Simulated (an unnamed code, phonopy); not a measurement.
# BP: B_T against temperature, fitted and tested on a withheld row

System: BP, 1 B and 1 P in the cell, space group F-43m. Cell as run: a = 3.175, b = 3.175, c = 3.175 Å, angles 60.0, 60.0, 60.0°, 2 atoms. From the study “BP (F-43m): a volume series of phonon spectra”.

Method: DFT LDA, scalar-relativistic, plane waves, PAW (unnamed code). Settings shared by all rows: cutoff 420 eV.

Phonopy-qha, vinet fit of F(V) at each temperature; no electronic free energy.

Computed values, one withheld:

```
temperature (K)  B_T (GPa)
            100     172.25
            150     172.13
            200     171.89
            250     171.56
            300     171.14
            350     170.67
            400     170.16
            450     169.62
            500     169.06
            550     168.49
            600     167.90
            650     167.31
            700     166.72
            750     166.11
            800     165.51
            850          ?
```

**Question.** Fit the rows given and predict the B_T at temperature = 850 K.

**Law.** Once most modes are excited, both the growth of the volume and the vibrations' own part of the curvature go almost in proportion to T, so B_T is close to a straight line. Only rows from 300 K up are used. In symbols, B_T = c0 + c1 τ, τ = T/100 K, with B_T in GPa.

**Fit.** Least squares on 11 rows: the means are 5.5 for τ and 168.426 for the value; the sums about the means are Sxx = 27.5 and Sxy = -31.245. So c1 = Sxy/Sxx = -1.1362 and c0 = 168.426 − c1 × 5.5 = 174.675.

```
temperature (K)    τ  computed      fit  computed − fit
            300    3    171.14  171.266          -0.126
            350  3.5    170.67  170.698          -0.028
            400    4    170.16  170.130           0.030
            450  4.5    169.62  169.562           0.058
            500    5    169.06  168.994           0.066
            550  5.5    168.49  168.426           0.064
            600    6    167.90  167.858           0.042
            650  6.5    167.31  167.290           0.020
            700    7    166.72  166.722          -0.002
            750  7.5    166.11  166.154          -0.043
            800    8    165.51  165.585          -0.075
```

The modulus falls by 1.14 GPa for each 100 K, 0.66 % of its value at 300 K.

**Prediction.** At temperature = 850 K, τ = 8.5, so the law predicts 165.017 GPa. The computed value is 164.90 GPa, 0.117 below the prediction (0.1 % of it). The row lies beyond the fitted rows, so this is an extrapolation. The miss is 2 times the rms residual of the fit, 0.060.

Measured cost of this study's runs, whether or not they are used above (unnamed code, LDA, BP, 2 atoms, cutoff 420 eV), all on 4 threads of Arm Neoverse V2, shared host:

| run | k-mesh | q-mesh | runs | wall time |
| --- | --- | --- | --- | --- |
| SCF | 6×6×6 | – | 1 | 0.24 s |
| cell relaxation | 10×10×10 | – | 1 | 1.8 s |
| cell relaxation | 12×12×12 | – | 1 | 1.8 s |
| DFPT phonons | 12×12×12 | 4×4×4 | 6 | 47 to 49 s each |
| SCF | 12×12×12 | – | 5 | 0.46 to 0.6 s each |

[Logs are printed without paths, hosts, clocks, repeated set-up lines and the standing remarks that a program may print on its own settings, such as how far it seeks lower states.]

[Hosts, paths, dates, database ids (printed as entryN), source tags and the programs' standing remarks are cut or masked in the printed files.]

[A step with changed settings may run another functional than the one named; its input shows which.]

[Pressures of single members of a volume series are the stress at the run's cutoff; with an incomplete basis they can lie off −dE/dV of the same runs, and they are not shown converged.]
